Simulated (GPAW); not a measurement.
# Angle-resolved view of the (110) face of bcc Rb (4-atom slab), part 2 of 2

Aim: the bands that angle-resolved photoemission would see on the (110) face of bcc Rb (4-atom slab), and the vacuum level.

GPAW 26.7.0; DFT, PBEsol, PAW datasets of GPAW, plane waves, scalar-relativistic.

So far: The starting structure; Relaxing the atoms.

## Step 3: Layer-resolved bands, DOS and potential

The main run: bands along the zone's path, each state's share in the top and middle regions, the DOS and the planar potential.

run.py

```python
import json
import numpy as np
from ase import Atoms
from ase.parallel import paropen
from gpaw import GPAW, PW, FermiDirac, Mixer, MixerDif, setup_paths

setup_paths.insert(0, '.')
atoms = Atoms(['Rb', 'Rb', 'Rb', 'Rb'],
              cell=[[4.854072, 0.0, 0.0], [-6.472097, 4.576463, 0.0], [0.0, 0.0, 27.890001]],
              scaled_positions=[[0.0, 0.0, 0.713159], [0.0, 0.5, 0.571053], [0.0, 0.0, 0.428947], [0.0, 0.5, 0.286841]],
              pbc=(True, True, True))
params = dict(mode=PW(420),
              xc='PBEsol',
              kpts={'size': (14, 14, 1), 'gamma': True},
              occupations=FermiDirac(0.05),
              nbands=-18,
              maxiter=200,
              txt='gs.txt',
              mixer=Mixer(0.05, 8, 80))
atoms.calc = calc = GPAW(**params)
atoms.get_potential_energy()
ef = calc.get_fermi_level()
nk, ns = len(calc.get_ibz_k_points()), calc.get_number_of_spins()
out = dict(free=atoms.get_potential_energy(force_consistent=True), ef=ef, nel=calc.get_number_of_electrons(), cell=atoms.cell[:], frac=atoms.get_scaled_positions(wrap=False),
           eig=[[calc.get_eigenvalues(k, s) for k in range(nk)] for s in range(ns)], forces=atoms.get_forces(apply_constraint=False))
out['v'] = calc.get_electrostatic_potential().mean(axis=(0, 1))
out['site_potential'] = calc.get_atomic_electrostatic_potentials()
dos = calc.dos(shift_fermi_level=False)
e = ef + np.arange(-30, 12, 0.05)
out['e'], out['dos'] = e - ef, dos.raw_dos(e, width=0.15)
kpts = [[0.5, 0.0, 0.0], [0.458333, 0.0, 0.0], [0.416667, 0.0, 0.0], [0.375, 0.0, 0.0], ..., [0.025, 0.025, 0.0]]  # list cut here
bands = calc.fixed_density(kpts=kpts, symmetry='off', txt='bands.txt', convergence={'bands': -4})
out['band_e'] = [[bands.get_eigenvalues(k, s) for k in range(len(kpts))] for s in range(ns)]
bands.write('bands.gpw', mode='all')
with paropen('out.json', 'w') as f:
    json.dump(out, f, default=lambda a: a.tolist())
```

Launch:

```bash
$ gpaw-setup -f PBEsol Rb > setup.log
$ OMP_NUM_THREADS=1 mpirun -n 4 gpaw python run.py > run.log
```

Numbers of over 12 decimals in the logs are rounded to 6 here.

The log of the run:

```text
__  _  _
 | _ |_)|_||  |
 |__||  | ||/\| - 26.7.0

units:  Angstrom and eV
cores:  4
OpenMP: True

Versions:

Paths:

Git-hashes:

OMP_NUM_THREADS: 1

Environment variables:
  GPAW_CPUPY:          False
  GPAW_DEBUG:          False
  GPAW_MPI_BACKEND:    cgpaw
  GPAW_MPI_OPTIONS:    None
  GPAW_NO_C_EXTENSION: False
  GPAW_NO_GPU_MPI:     False
  GPAW_TRACE:          False
  GPAW_USE_GPUS:       False

Input parameters:
  mode=PW(ecut=420.0),
  kpts=MonkhorstPack(size=(14, 14, 1), gamma=True),
  maxiter=200,
  mixer=Pulay(name='pulay', nmaxold=8, beta=0.05, weight=80, sigma=0.015, g_ss=None),
  nbands=-18,
  occupations=Occupations(name='fermi-dirac', width=0.05, fixmagmom=False),
  xc=XC(name='PBEsol')

Diagonalizing LCAO Hamiltonian
Converting LCAO to pw mode

               Rb

         Rb

               Rb

         Rb

Atoms  # Å, Bohr magnetons
|   | symbol |         x |        y |         z |    initial magnetic moments |
|---|--------|-----------|----------|-----------|-----------------------------|
| 0 |     Rb |  0.000000 | 0.000000 | 19.890005 | ( 0.0000,  0.0000,  0.0000) |
| 1 |     Rb | -3.236048 | 2.288232 | 15.926669 | ( 0.0000,  0.0000,  0.0000) |
| 2 |     Rb |  0.000000 | 0.000000 | 11.963332 | ( 0.0000,  0.0000,  0.0000) |
| 3 |     Rb | -3.236048 | 2.288232 |  7.999996 | ( 0.0000,  0.0000,  0.0000) |

Unit cell  # Å
| periodic |         x |        y |         z |   lengths |     angles |
|----------|-----------|----------|-----------|-----------|------------|
|      yes |  4.854072 | 0.000000 |  0.000000 |  4.854072 |  90.000000 |
|      yes | -6.472097 | 4.576463 |  0.000000 |  7.926667 |  90.000000 |
|      yes |  0.000000 | 0.000000 | 27.890001 | 27.890001 | 144.735614 |

Number of symmetries: 2
Symmetry operations  # r_c * U_cc + t_c -> r_c
|   | kind |            matrix            |
|---|------|------------------------------|
| 0 |  E   |  1, 0, 0,  0, 1, 0,  0, 0, 1 |
| 1 |  C2  | -1, 0, 0,  0,-1, 0,  0, 0, 1 |

BZ-sampling:
  Number of BZ points: 196
  Number of IBZ points: 100

  Monkhorst-Pack size: [14, 14, 1]
  Monkhorst-Pack shift: [0.035714, 0.035714, 0.0]

K-points  # in reciprocal-cell coordinates
|     |                                coordinates |     weight |
|-----|--------------------------------------------|------------|
|   0 | (  0.00000000,   0.00000000,   0.00000000) | 0.00510204 |
|   1 | (  0.00000000,   0.07142857,   0.00000000) | 0.01020408 |
|   2 | (  0.00000000,   0.14285714,   0.00000000) | 0.01020408 |
|   3 | (  0.00000000,   0.21428571,   0.00000000) | 0.01020408 |
|   4 | (  0.00000000,   0.28571429,   0.00000000) | 0.01020408 |
|   5 | (  0.00000000,   0.35714286,   0.00000000) | 0.01020408 |
|   6 | (  0.00000000,   0.42857143,   0.00000000) | 0.01020408 |
|   7 | (  0.00000000,   0.50000000,   0.00000000) | 0.00510204 |
|   8 | (  0.07142857,  -0.42857143,   0.00000000) | 0.01020408 |
|   9 | (  0.07142857,  -0.35714286,   0.00000000) | 0.01020408 |
| ... |                                            |            |
|  99 | (  0.50000000,   0.50000000,   0.00000000) | 0.00510204 |

Plane wave coefficients: 12172
Cutoff: 420.0 eV

Spin-components: 1 (collinear spins)
Bands:           36
Projectors:      20
Spin-degeneracy: 2
Datatype:        complex128

  Storage: CPU
  Wave functions: 697_017_600 bytes (174_254_400 per core)
  Projectors: 348_508_800 bytes (87_127_200 per core)

Parallelization:
  kpt:    4
  domain: 1
  band:   1

Density:
  Valence electrons: 36.0
  Components: 1
  Grid points: [ 24  40 135]
  Charge: 0.0  # |e|

Potential:
  Grid points: [ 24  40 135]

species:
  Rb:
    name:    Rubidium
    Z:       37.0
    valence: 9
    core:    28
    charge:  0.0  # [|e|]
    compensation charges:
      type: gauss
      rc: 0.38  # [Å]
      lmax: 2
    cutoffs:
      filter: 2.43  # [Å]
      core: 1.99  # [Å]
    projectors
    | kind |    occ | energy [eV] | rcut [Å] |
    |------|--------|-------------|----------|
    |   4s |  2.000 |     -31.891 |    1.376 |
    |   5s |  1.000 |      -2.222 |    1.376 |
    |   4p |  6.000 |     -15.981 |    1.270 |
    |    p |        |      11.231 |    1.270 |
    |    d |        |       0.000 |    1.217 |

    Using partial waves for Rb as LCAO basis

Reference energy: -324211.726879  # eV

eigensolver:
  PPCG
  Converge bands: occupied
  niter=2

density mixing:
  Pulay-Mixer
  Linear mixing parameters: 0.05
  Old densities: 8
  Fourier metric: weight=80, sigma=0.015

occupation numbers:
  Fermi-Dirac:
    width: 0.0500  # eV

poisson solver:
  ecut: 3360.0  # eV

xc functional:
  name: PBEsol with 2 nearest neighbor stencil

Initialization done in: 4.054 s

convergence criteria:
- Maximum [total energy] change in last 3 cyles: 0.0005 eV / valence electron
- Maximum integral of absolute [dens]ity change: 0.0001 electrons / valence electron
- Maximum integral of absolute [eigenst]ate change: 4e-08 eV^2 / valence electron
maximum number of iterations: 200

SCF iterations
|iter     |     time |      energy | eigst |  dens |
|---------|----------|-------------|-------|-------|
|iter:   1|       0s |   -4.245072 | -0.17 |       |
|iter:   2|      11s |   -4.215287 | -2.09 | -1.26 |
|iter:   3|      23s |   -3.870424 | -2.58 | -1.30 |
|iter:   4|      34s |   -3.691723 | -2.58 | -1.49 |
|iter:   5|      45s |   -3.682605 | -3.68 | -1.73 |
|iter:   6|      57s |   -3.683385c| -4.99 | -1.76 |
|iter:   7|      68s |   -3.691981c| -3.58 | -1.81 |
|iter:   8|      80s |   -3.690544c| -4.82 | -2.36 |
|iter:   9|      91s |   -3.690229c| -4.74 | -2.57 |
|iter:  10|     103s |   -3.690245c| -6.68 | -3.09 |
|iter:  11|     115s |   -3.690298c| -6.40 | -3.21 |
|iter:  12|     127s |   -3.690304c| -7.56c| -3.68 |
|iter:  13|     138s |   -3.690303c| -7.94c| -4.00 |
|iter:  14|     151s |   -3.690304c| -7.84c| -4.03c|

Converged in 14 steps
SCF loop duration: 162.507 s (11.608 s/step)
Energy contributions relative to reference atoms: (reference = -324211.726879)

Energy contributions:
  Kinetic:           4.152302
  Coulomb:          -3.478436
  Zero:             -0.119660
  External:          0.000000
  Xc:               -4.228856
  Entropy:          -0.031307
  Spinorbit:         0.000000
  ----------------------------
  Free energy:      -3.705957
  Extrapolated:     -3.690304

dipole moment: (-24.758345, -35.013591, -0.000079)  # |e|*Ang

Fermi level: -0.230
Eigenvalues  # (at kpt = [0.000, 0.000, 0.000])
| band index |      eig [eV] | occ [0-2] |
|------------|---------------|-----------|
|          0 |       -29.243 |     2.000 |
|        ... |               |           |
|         12 |       -13.120 |     2.000 |
|         13 |       -13.109 |     2.000 |
|         14 |       -13.100 |     2.000 |
|         15 |       -13.100 |     2.000 |
|         16 |        -2.121 |     2.000 |
|         17 |        -1.775 |     2.000 |
|         18 |        -1.207 |     2.000 |
|         19 |        -0.514 |     1.993 |
|         20 |         0.488 |     0.000 |
|         21 |         0.886 |     0.000 |
|         22 |         1.460 |     0.000 |
|         23 |         2.165 |     0.000 |
|         24 |         2.226 |     0.000 |
|         25 |         2.422 |     0.000 |
|         26 |         2.595 |     0.000 |
|         27 |         2.926 |     0.000 |
|        ... |               |           |
|         35 |         4.510 |     0.000 |

No gap
No difference between direct/indirect transitions

Forces  # eV/Ang
|       x |       y |        z |
|---------|---------|----------|
| 0.00000 | 0.00000 | -0.01520 |  # Rb   0
| 0.00000 | 0.00000 |  0.00824 |  # Rb   1
| 0.00000 | 0.00000 | -0.00883 |  # Rb   2
| 0.00000 | 0.00000 |  0.01647 |  # Rb   3

Force computation time: 0.762  # s
```

It took 5 min on 4 MPI ranks of Intel Xeon 6975P-C (Granite Rapids), shared host.

This step gave:

```yaml
free_energy: -3.706 eV
fermi_energy: -0.2296 eV
work_function_upper_face: 2.284 eV
work_function_lower_face: 2.284 eV
dos_at_the_fermi_level: 3.813 states/eV/cell
```

A(k,E), total over k along the path and E. Zero: Fermi level.

Ten even steps from '0' (0.0 eV⁻¹) to '9' (8.8 eV⁻¹), each cell a mean:
```
742444444442112588543444444431
542456767666666655643567667566
267455211444334554366453113543
336852222243544435755532222444
898422222235445323445322222254
433211111013232111253111111123
000211101112642222222111001125
000121111122012332101211111221
000012222220000110000121221210
000002222200000000000012222100
000000121000000000000001210000
000000000000000000000000000000
000000000000000000000000000000
000000000000000000000000000000
000000000000000000000000000000
000000000000000000000000000000
000000000000000000000000000000
000000000000000000000000000000
000000000000000000000000000000
000000000000000000000000000000
000000000000000000000000000000
000000000000000000000000000000
```
Columns: k along the path (Å⁻¹) from 0 to 4.22 (not evenly spaced); rows upwards: E (eV) from -7.7 to 3.28.

A(k,E), top over k along the path and E. Zero: Fermi level.

Values in eV⁻¹, 12 rows by 16 columns, each cell a mean:
```
1.49 0.86 1.12 1.16 1.18 1.06 0.94 1.04 1.37 1.58 1.01 1.08 1.12 1.18 1.10 0.95
1.28 1.89 1.20 0.52 0.46 1.06 0.97 0.98 1.12 1.09 1.47 1.22 0.65 0.39 0.93 1.02
1.44 1.34 0.63 0.62 0.62 0.71 1.20 1.17 0.72 0.81 1.23 0.80 0.61 0.62 0.59 1.15
0.21 0.34 0.47 0.27 0.27 0.44 0.87 0.75 0.51 0.61 0.57 0.52 0.29 0.26 0.38 0.74
0.02 0.04 0.48 0.45 0.44 0.53 0.09 0.14 0.35 0.16 0.04 0.40 0.50 0.40 0.57 0.20
0.01 0.01 0.07 0.43 0.44 0.10 0.01 0.01 0.02 0.01 0.01 0.04 0.36 0.49 0.18 0.02
0.01 0.01 0.01 0.02 0.02 0.01 0.01 0.01 0.01 0.01 0.01 0.01 0.02 0.02 0.01 0.01
0.00 0.00 0.01 0.01 0.01 0.01 0.00 0.00 0.00 0.00 0.00 0.00 0.01 0.01 0.01 0.00
0.00 0.00 0.00 0.00 0.00 0.00 0.00 0.00 0.00 0.00 0.00 0.00 0.00 0.00 0.00 0.00
0.00 0.00 0.00 0.00 0.00 0.00 0.00 0.00 0.00 0.00 0.00 0.00 0.00 0.00 0.00 0.00
0.00 0.00 0.00 0.00 0.00 0.00 0.00 0.00 0.00 0.00 0.00 0.00 0.00 0.00 0.00 0.00
0.00 0.00 0.00 0.00 0.00 0.00 0.00 0.00 0.00 0.00 0.00 0.00 0.00 0.00 0.00 0.00
```
Columns: k along the path (Å⁻¹) from 0 to 4.22 (not evenly spaced); rows upwards: E (eV) from -7.7 to 3.28.

A(k,E), middle over k along the path and E. Zero: Fermi level.

Values in eV⁻¹, 12 rows by 16 columns, each cell a mean:
```
0.95 0.45 0.82 0.97 0.98 0.79 0.51 0.58 1.19 1.21 0.69 0.76 0.95 0.95 0.90 0.55
0.52 1.00 1.04 0.45 0.38 0.84 0.74 0.82 0.97 0.94 0.97 0.97 0.56 0.31 0.75 0.78
1.62 1.49 0.46 0.31 0.31 0.54 0.84 0.84 0.51 0.61 1.05 0.63 0.32 0.29 0.42 0.82
0.36 0.37 0.37 0.21 0.21 0.34 0.87 0.69 0.41 0.51 0.67 0.44 0.22 0.21 0.29 0.72
0.02 0.06 0.43 0.35 0.35 0.43 0.13 0.24 0.42 0.27 0.05 0.38 0.37 0.35 0.41 0.24
0.01 0.01 0.11 0.42 0.42 0.16 0.01 0.01 0.02 0.01 0.01 0.07 0.39 0.43 0.26 0.02
0.01 0.01 0.01 0.02 0.02 0.01 0.01 0.01 0.01 0.01 0.01 0.01 0.02 0.03 0.01 0.01
0.00 0.00 0.00 0.01 0.01 0.00 0.00 0.00 0.00 0.00 0.00 0.00 0.01 0.01 0.01 0.00
0.00 0.00 0.00 0.00 0.00 0.00 0.00 0.00 0.00 0.00 0.00 0.00 0.00 0.00 0.00 0.00
0.00 0.00 0.00 0.00 0.00 0.00 0.00 0.00 0.00 0.00 0.00 0.00 0.00 0.00 0.00 0.00
0.00 0.00 0.00 0.00 0.00 0.00 0.00 0.00 0.00 0.00 0.00 0.00 0.00 0.00 0.00 0.00
0.00 0.00 0.00 0.00 0.00 0.00 0.00 0.00 0.00 0.00 0.00 0.00 0.00 0.00 0.00 0.00
```
Columns: k along the path (Å⁻¹) from 0 to 4.22 (not evenly spaced); rows upwards: E (eV) from -7.7 to 3.28.

Peaks of A(k,E) at the labelled points: for each region the eleven nearest the zero at most, each over 6 % of that point's highest, and the highest may be left out; weight and spread sum the levels within three half widths or 0.3 eV, so near peaks share levels. Peaks of the spectral function, the first 40 of 112 rows:

```tsv
point	weight on	E (eV)	A (1/eV)	weight near the peak	rms spread of levels (eV)
(½,0)	total	0.36	4.508	1	0
(½,0)	total	0.86	7.852	5	0.161
(½,0)	total	0.9	7.841	5	0.161
(½,0)	total	1.12	10.09	5	0.153
(½,0)	total	1.76	8.339	2	0.008
(½,0)	total	2.66	8.319	4	0.114
(½,0)	total	2.88	10.48	6	0.188
(½,0)	total	3.18	9.007	4	0.133
(½,0)	top	0.36	0.745	0.151	0
(½,0)	top	0.72	1.832	0.76	0.099
(½,0)	top	0.92	1.855	1.256	0.171
(½,0)	top	1.12	2.426	1.056	0.137
(½,0)	top	1.76	3.699	0.913	0.008
(½,0)	top	2.64	1.982	1.097	0.117
(½,0)	top	2.86	3.163	1.383	0.135
(½,0)	top	3.18	1.939	0.97	0.134
(½,0)	middle	0.36	1.613	0.38	0
(½,0)	middle	0.84	2.07	1.252	0.147
(½,0)	middle	1.12	3.427	1.536	0.157
(½,0)	middle	1.76	0.239	0.026	0.008
(½,0)	middle	2.66	2.288	0.691	0.08
(½,0)	middle	2.98	1.751	1.097	0.115
(½,0)	middle	3.18	3.066	1.043	0.102
Γ	total	-1.9	4.183	1	0
Γ	total	-1.54	4.273	1	0
Γ	total	-0.98	4.166	1	0
Γ	total	-0.28	4.111	1	0
Γ	total	0.72	4.247	1	0
Γ	total	1.12	4.295	1	0
Γ	total	1.68	4.219	1	0
Γ	total	2.42	7.718	3	0.11
Γ	total	2.66	5.861	4	0.169
Γ	total	2.82	5.506	2	0.086
Γ	total	3.16	5.545	3	0.115
Γ	top	-1.88	0.692	0.154	0
Γ	top	-1.54	1.436	0.346	0
Γ	top	-0.98	1.343	0.325	0
Γ	top	-0.28	0.923	0.222	0
Γ	top	0.72	1.303	0.309	0
Γ	top	1.12	1.385	0.328	0
```

From the Fermi level. Table of planar mean, electrostatic potential by z:

z (Å), planar mean, electrostatic potential (eV) and a bar from the least value:
```
        0       2.28 ##############################
        1       2.28 ##############################
        2       2.28 ##############################
        3       2.28 ##############################
        4       2.26 ##############################
        5       2.16 ##############################
        6       1.74 ############################
        7      -0.03 #######################
        8      -8.07 
        9       0.32 ########################
       10       1.88 #############################
       11       0.13 ########################
       12      -7.97 
       13       0.45 #########################
       14       1.86 #############################
       15      -0.03 #######################
       16      -7.87 #
       17       0.57 #########################
       18       1.87 #############################
       19      -0.21 #######################
       20      -7.78 #
       21       0.35 ########################
       22       1.81 #############################
       23       2.18 ##############################
       24       2.26 ##############################
       25       2.28 ##############################
       26       2.28 ##############################
       27       2.28 ##############################
```

The DOS has structure finer than the step of the table below, so its rows give means over 0.5 eV, whole bins alone (the curve runs from -14.6 to 3 eV). Peaks (eV: height): -13.00: 57.3, 2.70: 11.6.

Table of DOS by E, zero at the Fermi level; means over each step:

E (eV), DOS (states/eV/cell) and a bar:
```
    -14.0        0.0 
    -13.5        3.6 ###
    -13.0       42.0 ##############################
    -12.5        2.4 ##
    -12.0        0.0 
    -11.5        0.0 
    -11.0        0.0 
    -10.5        0.0 
    -10.0        0.0 
     -9.5        0.0 
     -9.0        0.0 
     -8.5        0.0 
     -8.0        0.0 
     -7.5        0.0 
     -7.0        0.0 
     -6.5        0.0 
     -6.0        0.0 
     -5.5        0.0 
     -5.0        0.0 
     -4.5        0.0 
     -4.0        0.0 
     -3.5        0.0 
     -3.0        0.0 
     -2.5        0.0 
     -2.0        0.2 
     -1.5        1.2 #
     -1.0        2.0 #
     -0.5        2.7 ##
      0.0        3.8 ###
      0.5        4.2 ###
      1.0        7.3 #####
      1.5        8.1 ######
      2.0        8.1 ######
      2.5       10.3 #######
```

Electrostatic potential energy averaged over the atom's compensation charge by atom:

```tsv
atom	electrostatic potential energy averaged over the atom's compensation charge (eV)
Rb1	-102
Rb2	-102
Rb3	-102
Rb4	-102
```

States with weight above 0.08 nearest the zero at (½,0) of the zone, within the window kept, -1.9 to 3.3 eV (levels that the program groups as degenerate share a row):

```tsv
E (eV)	weight, total	weight, top	weight, middle
0.37	1.00	0.15	0.38
0.71	1.00	0.35	0.07
0.84	1.00	0.14	0.40
0.93	1.00	0.27	0.05
1.12	1.00	0.15	0.53
1.13	1.00	0.34	0.21
1.27	1.00	0.15	0.35
1.76	1.00	0.46	0.01
1.77	1.00	0.46	0.02
2.61	1.00	0.30	0.18
```

States with weight above 0.08 nearest the zero at Γ of the zone, within the window kept, -1.9 to 3.3 eV (levels that the program groups as degenerate share a row):

```tsv
E (eV)	weight, total	weight, top	weight, middle
-1.89	1.00	0.15	0.38
-1.55	1.00	0.35	0.05
-0.98	1.00	0.33	0.30
-0.28	1.00	0.22	0.20
0.72	1.00	0.31	0.15
1.12	1.00	0.33	0.13
1.69	1.00	0.18	0.14
2.39	1.00	0.12	0.06
2.46	1.00	0.20	0.20
2.65	1.00	0.18	0.33
```

States with weight above 0.08 nearest the zero at (0,½) of the zone, within the window kept, -1.9 to 3.3 eV (levels that the program groups as degenerate share a row):

```tsv
E (eV)	weight, total	weight, top	weight, middle
0.06	2.00	0.27	0.82
0.27	2.00	0.65	0.11
0.92	2.00	0.64	0.59
1.40	2.00	0.65	0.28
1.81	2.00	0.58	0.28
2.42	2.00	0.28	0.75
2.71	2.00	0.81	0.06
```

States with weight above 0.08 nearest the zero at (½,½) of the zone, within the window kept, -1.9 to 3.3 eV (levels that the program groups as degenerate share a row):

```tsv
E (eV)	weight, total	weight, top	weight, middle
0.06	2.00	0.27	0.82
0.27	2.00	0.65	0.11
0.92	2.00	0.64	0.59
1.40	2.00	0.65	0.28
1.81	2.00	0.58	0.28
2.42	2.00	0.28	0.75
2.71	2.00	0.81	0.06
```

The largest force component on a free atom is 0.016 eV/Å, so the atoms are at rest for these settings too.

## Step 4: Outcome

* work function: 2.28 eV

In words: The Fermi level of the (110) face of bcc Rb (4-atom slab) lies 2.28 eV below the vacuum. Small or evenly spaced maxima in the DOS and spectra can be ripples of the k-mesh or the slab's few quantum-well levels. The slab's own atoms span 11.9 Å, so bulk bands appear as a few quantum-well levels, and states of the two faces can mix.

[Logs are printed without paths, hosts, clocks, repeated set-up lines and the standing remarks that a program may print on its own settings, such as how far it seeks lower states.]

[Hosts, paths, dates, database ids (printed as entryN), source tags and the programs' standing remarks are cut or masked in the printed files.]

[Maps of the electrostatic potential energy from the unnamed code leave out the sawtooth potential of an applied field or a dipole correction, so their vacuum need not be flat; work functions include it.]
